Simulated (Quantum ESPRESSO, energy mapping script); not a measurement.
# MnSe: J from the energies of magnetic orders, part 3 of 3

How strongly do the moments of MnSe couple under PBE+U (4 eV), QE, GBRV? The plan is to run several orders and fit a Heisenberg model.

PBE with U = 4 eV on Mn d, ortho-atomic projectors; plane waves, U on orthogonalised atomic orbitals unless named otherwise, collinear spin, no spin–orbit coupling.

So far. Step 9 (Parallel start in cell D (6 atoms)): The run ends ferromagnetic. For each magnetic atom its energy differs from the parallel run of the first cell by 0.02 meV, an error that one common reference would have brought in. Step 10 (Run 8 (uncompensated ++−; cell D, 6 atoms)): The run ends ferrimagnetic, 37.02 meV a magnetic atom below the parallel order of its cell.

The database entry behind the starting cell differs from later determinations by our own check (about 0.4 % short), so it need not match the best structure at ambient conditions.

**11. Run 9 (parallel; cell E, 6 atoms)**

Level of this step: PBE with U = 4 eV on Mn d, ortho-atomic projectors, GBRV potentials (Quantum ESPRESSO).

A new cell needs its own zero of energy.

This run holds the same structure in another cell (b 3.847 → 5.440 Å, c 9.422 → 6.663 Å, α 90.0 → 114.1°, β 90.0 → 106.8°, γ 120.0 → 90.0°).

Contents of pw.in:

```
&control
  calculation = 'scf'
  prefix = 'pw'
  outdir = './tmp/'
  pseudo_dir = './pseudo/'
  verbosity = 'low'
/
&system
  ibrav = 0
  nat = 6
  ntyp = 2
  ecutwfc = 45
  ecutrho = 360
  nbnd = 54
  occupations = 'smearing'
  smearing = 'fd'
  degauss = 0.00367493
  nspin = 2
  starting_magnetization(1) = 0.3000
/
&electrons
  conv_thr = 1.5e-08
  electron_maxstep = 120
  mixing_beta = 0.3
  mixing_mode = 'plain'
/
ATOMIC_SPECIES
  Mn 54.9380 Mn.upf
  Se 78.9710 Se.upf
CELL_PARAMETERS angstrom
  0.00000000 -2.72000000 -2.72000000
  -5.44000000 0.00000000 0.00000000
  2.72000000 5.44000000 -2.72000000
ATOMIC_POSITIONS crystal
  Mn 0.66666667 0.66666667 0.33333333
  Mn 0.33333333 0.33333333 0.66666667
  Mn 0.00000000 0.00000000 0.00000000
  Se 0.66666667 0.16666667 0.33333333
  Se 0.33333333 0.83333333 0.66666667
  Se 0.00000000 0.50000000 0.00000000
K_POINTS automatic
  6 6 6 0 0 0
HUBBARD {ortho-atomic}
U Mn-3d 4
```

On the command line:

```console
OMP_NUM_THREADS=1 mpirun -n 4 pw.x -nk 4 -in pw.in > pw.out
```

Log:

```text
[banner, memory and clock lines left out]
Program PWSCF v.7.5 starts
[...]
unit-cell volume          =     814.8066 (a.u.)^3
     number of atoms/cell      =            6
[...]
number of electrons       =        63.00
     number of Kohn-Sham states=           54
     kinetic-energy cutoff     =      45.0000  Ry
     charge density cutoff     =     360.0000  Ry
[...]
The total energy is F=E-TS. E is the sum of the following terms:
     one-electron contribution =    -419.91653142 Ry
     hartree contribution      =     231.39829468 Ry
     xc contribution           =    -169.57051851 Ry
     ewald contribution        =    -406.45505874 Ry
     Hubbard energy            =       0.11660497 Ry
     total magnetization       =    15.00 Bohr mag/cell
     absolute magnetization    =    15.00 Bohr mag/cell
     convergence has been achieved in  12 iterations
[key lines of the parts left out:]
!    total energy              =    -764.42730682 Ry
the Fermi energy is     9.7664 ev
```

Wall time 1.8 min (4 MPI ranks of Arm Neoverse V2, shared host); peak memory 1 GiB; 7.4 min of CPU time.

The run ends ferromagnetic. For each magnetic atom its energy differs from the parallel run of the first cell by -2.53 meV, an error that one common reference would have brought in.

**12. Order 10: uncompensated ++−, cell E of 6 atoms**

This order reverses 6.67 of the 12 neighbours at 3.85 Å, 2.67 of the 6 neighbours at 5.44 Å and 8 of the 24 neighbours at 6.66 Å, counted for an average magnetic atom.

pw.in, as its differences from that of step 11:

```diff
@@ -10,6 +10,6 @@
   nat = 6
-  ntyp = 2
+  ntyp = 3
   ecutwfc = 45
   ecutrho = 360
-  nbnd = 54
+  nbnd = 49
   occupations = 'smearing'
@@ -19,2 +19,3 @@
   starting_magnetization(1) = 0.3000
+  starting_magnetization(2) = -0.3000
 /
@@ -27,3 +28,4 @@
 ATOMIC_SPECIES
-  Mn 54.9380 Mn.upf
+  Mn1 54.9380 Mn.upf
+  Mn2 54.9380 Mn.upf
   Se 78.9710 Se.upf
@@ -34,5 +36,5 @@
 ATOMIC_POSITIONS crystal
-  Mn 0.66666667 0.66666667 0.33333333
-  Mn 0.33333333 0.33333333 0.66666667
-  Mn 0.00000000 0.00000000 0.00000000
+  Mn1 0.66666667 0.66666667 0.33333333
+  Mn1 0.33333333 0.33333333 0.66666667
+  Mn2 0.00000000 0.00000000 0.00000000
   Se 0.66666667 0.16666667 0.33333333
@@ -43,2 +45,3 @@
 HUBBARD {ortho-atomic}
-U Mn-3d 4
+U Mn1-3d 4
+U Mn2-3d 4
```

Log:

```text
[banner, memory and clock lines left out]
Program PWSCF v.7.5 starts
[...]
unit-cell volume          =     814.8066 (a.u.)^3
     number of atoms/cell      =            6
[...]
number of electrons       =        63.00
     number of Kohn-Sham states=           49
     kinetic-energy cutoff     =      45.0000  Ry
     charge density cutoff     =     360.0000  Ry
[...]
The total energy is F=E-TS. E is the sum of the following terms:
     one-electron contribution =    -420.09875307 Ry
     hartree contribution      =     231.54432338 Ry
     xc contribution           =    -169.55175315 Ry
     ewald contribution        =    -406.45505874 Ry
     Hubbard energy            =       0.12731103 Ry
     total magnetization       =     5.00 Bohr mag/cell
     absolute magnetization    =    14.46 Bohr mag/cell
     convergence has been achieved in  12 iterations
[key lines of the parts left out:]
!    total energy              =    -764.43393106 Ry
the Fermi energy is     9.8335 ev
```

The job ended after 1.7 min (4 MPI ranks; peak memory 1 GiB).

The run ends ferrimagnetic, 30.26 meV a magnetic atom below the parallel order of its cell.

**13. The fit**

Each energy difference is a sum of couplings weighted by the pairs that the order reverses. A few near shells are fitted to the differences by least squares. Energies are those extrapolated to zero occupation width, not the free energies F.

Energies from the parallel order of the same cell:

| order | atoms | energy (meV a magnetic atom) | moments (μB) | moments kept as typed | opposed neighbours at 3.85, 5.44, 6.66 Å |
| --- | --- | --- | --- | --- | --- |
| parallel in cell A | 4 | 0.00 | 4.57 | yes | 0, 0, 0 |
| compensated +− in cell A | 4 | -43.97 | 4.48 | yes | 6, 6, 12 |
| parallel in cell B | 4 | 0.00 | 4.57 | yes | 0, 0, 0 |
| compensated +− in cell B | 4 | -13.47 | 4.54 | yes | 8, 0, 16 |
| parallel in cell C | 6 | 0.00 | 4.57 | yes | 0, 0, 0 |
| uncompensated ++− in cell C | 6 | -22.35 | 4.51 to 4.54 | yes | 5.33, 1.33, 16 |
| parallel in cell D | 6 | 0.00 | 4.57 | yes | 0, 0, 0 |
| uncompensated ++− in cell D | 6 | -37.02 | 4.47 to 4.52 | yes | 4, 4, 12 |
| parallel in cell E | 6 | 0.00 | 4.57 | yes | 0, 0, 0 |
| uncompensated ++− in cell E | 6 | -30.26 | 4.48 to 4.53 | yes | 6.67, 2.67, 8 |

Couplings from the energies, with E = −Σ J e·e over ordered pairs:

| pair | distance (Å) | neighbours | J (meV) |
| --- | --- | --- | --- |
| Mn–Mn | 3.85 | 12 | -0.513 |
| Mn–Mn | 5.44 | 6 | -3.00 |
| Mn–Mn | 6.66 | 24 | -0.239 |

Adding the shell at 7.69 Å gives -0.37, -2.9, -0.21 and -0.47 meV and a mean-field temperature of 92.9 K.

In mean field these couplings order at 139 K, at q = (0.50, 0.50, 0.50) in fractions of the conventional cell's reciprocal vectors, and give a Curie–Weiss temperature of -231 K.

**14. Monte Carlo**

Mean field ignores fluctuations and overstates the ordering temperature, so the model is also sampled. The heat capacity peaks where order sets in.

Classical unit spins with these couplings on 8×8×4 copies of a cell that holds the lowest order (512 spins), heat-bath sweeps, cooled from random directions, 1009 sweeps to settle and 3027 measured at each temperature, averaged over 4 runs.

| T (K) | order along the lowest pattern | net moment | heat capacity (k_B a spin) |
| --- | --- | --- | --- |
| 16.7 | 0.45 | 0.01 | 1.00 |
| 28.6 | 0.45 | 0.01 | 1.09 |
| 46.4 | 0.40 | 0.01 | 1.19 |
| 58.3 | 0.40 | 0.01 | 1.28 |
| 70.2 | 0.35 | 0.02 | 1.42 |
| 88.0 | 0.28 | 0.02 | 1.81 |
| 93.9 | 0.25 | 0.02 | 1.91 |
| 99.9 | 0.23 | 0.02 | 1.92 |
| 112 | 0.16 | 0.02 | 1.27 |
| 124 | 0.12 | 0.02 | 0.70 |
| 141 | 0.09 | 0.02 | 0.38 |
| 153 | 0.08 | 0.02 | 0.29 |

The smoothed heat capacity peaks at 95.7 K. The order column follows one pattern alone; equivalent domains or another pattern share the rest.

**15. Summary of results**

| Item | Value |
| --- | --- |
| lowest order tried | compensated +− in cell A |
| largest fitted value, Mn–Mn at 5.44 Å | -3.00 meV |
| ordering temperature, mean field | 139 K |
| heat-capacity peak, Monte Carlo | 95.7 K |

Of the orders tried, MnSe prefers the order “compensated +− in cell A” under PBE+U (4 eV), QE, GBRV, with 6 of 12 neighbours at 3.85 Å, 6 of 6 neighbours at 5.44 Å and 12 of 24 neighbours at 6.66 Å opposed. The largest fitted coupling is the Mn–Mn pair at 5.44 Å, antiferromagnetic at -3.0 meV, across a ligand at about 180°. The straight metal–ligand–metal path outweighs the right-angled one, the pattern expected of superexchange through one ligand p orbital, which these runs do not test. The orders also reverse pairs at 7.69 Å, which are not fitted, so the fitted values hold their part too. With 5 differences for 3 couplings the fit misses by 4.0 meV at most, which is not small: farther shells, terms beyond the Heisenberg form or the mesh can cause that. In the fitted orders moments change by up to 2.2 % against the parallel run of the same cell, so their size stays put. One more shell, at 7.69 Å, moves the mean-field temperature from 139 to 92.9 K, so the temperatures, and any agreement with experiment, hang on where the fit is cut. Monte Carlo puts the peak at 0.69 of the mean-field temperature, since mean field leaves out fluctuations. In tests on simple cubic and body-centred models such peaks lay 5 to 6 % under the bulk value. On cooling, the order along the one computed pattern stays at or under 0.51: the model settles in an equivalent domain, a degenerate mixture or another order. The parallel order holds 5 μB a magnetic atom, spin 2.5; the common factor (S+1)/S would raise the classical 95.7 K to 134 K, a correction that often overshoots. The classical value and the one scaled by (S+1)/S differ by a factor of 1.4, so closeness of either to the measured temperature is partly a matter of convention.

Computed beside measured:

```
                             quantity  measured  PBE+U (4 eV), QE, GBRV, Monte Carlo  PBE+U (4 eV), QE, GBRV, Monte Carlo × (S+1)/S
ordering temperature (spin model) (K)       130                         96 (-26.4 %)                                   134 (+3.1 %)
```

Measured values from arxiv:1410.6562 (2014).

Verdict: For the ordering temperature, of the levels listed nearest comes PBE+U (4 eV), QE, GBRV, Monte Carlo × (S+1)/S (+3.1 %, good agreement) and farthest PBE+U (4 eV), QE, GBRV, Monte Carlo (-26.4 %, fair agreement). A U picked for its result is no test. No cell relaxation is part of this session.

[Logs and program files are shortened in this print: banners, set-up blocks, solver, clock and traceback lines can be left out without a mark of their own.]

[Logs are printed without paths, hosts, clocks, repeated set-up lines and the standing remarks that a program may print on its own settings, such as how far it seeks lower states.]

[Hosts, paths, dates, database ids (printed as entryN), source tags and the programs' standing remarks are cut or masked in the printed files.]

[Where a cell is said to come from a database of computed structures, the database is the Materials Project.]
